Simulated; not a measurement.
An input for the program (TiS3 (P2_1/m)):

```yaml
crystal:
  lattice:
    - [4.9476, 0.0, 0.0]
    - [0.0, 3.3787, 0.0]
    - [-1.159538379, 0.0, 8.6707107643]
  atoms:
    - { symbol: Ti, position: [0.2852299464, 0.25, 0.1516357462] }
    - { symbol: Ti, position: [0.7147700536, 0.75, 0.8483642538] }
    - { symbol: S, position: [0.4684301519, 0.25, 0.6801670113] }
    - { symbol: S, position: [0.5315698481, 0.75, 0.3198329887] }
    - { symbol: S, position: [0.7620383004, 0.25, 0.0510614863] }
    - { symbol: S, position: [0.2379616996, 0.75, 0.9489385137] }
    - { symbol: S, position: [0.8812098865, 0.25, 0.6794843057] }
    - { symbol: S, position: [0.1187901135, 0.75, 0.3205156943] }
kpoints:
  mp_grid: { grid: [6, 8, 4] }
hamiltonian:
  xc: lda
  pseudopotentials: { kind: paw, source: dft }
scf:
  occupations: { method: fixed }
gw:
  n_empty_bands: 487
  ecut_chi: 130.0
  qp_bands: [v2, c2]
  qp_kpoints: band_edges
  screening: { model: contour_deformation }
```

The database entry behind the starting cell differs from later determinations by our own check (axes up to 0.6 % short), so it need not match the best structure at ambient conditions.

```sh
dft run input.yaml --threads 16 --pin off --max-ram 82944MiB --backend cuda --events-out ev --progress --plain --runs-dir out --devices 1 --max-vram 78GiB
```

**Question.** Estimate wall time and host memory on 1 × NVIDIA GB200 (shared by 2 runs) with 16 threads of Arm Neoverse V2, shared host.

It took 2.4 min; on shared hardware allow 71 s to 4.7 min. Peak host memory was 8.8 GiB. The sizes that set the cost: 6651 plane waves a state, 70 irreducible k points, 517 bands summed, 495 plane waves in the screening and 10 SCF cycles.

The screening grows as filled bands × empty bands × pairs of k points, times the square of the screening basis for the matrix.

[Paths, hosts, dates, memory and timing lines, banners, echoed tables and standing remarks are left out of the program output.]

[Logs are printed without paths, hosts, clocks, repeated set-up lines and the standing remarks that a program may print on its own settings, such as how far it seeks lower states.]

[Runs of the session that timed out or met a known fault of the program may be left out.]

[Cells called generated may have been cut or substituted from an entry of the Crystallography Open Database or the Materials Project.]

[Hosts, paths, dates, database ids (printed as entryN), source tags and the programs' standing remarks are cut or masked in the printed files.]
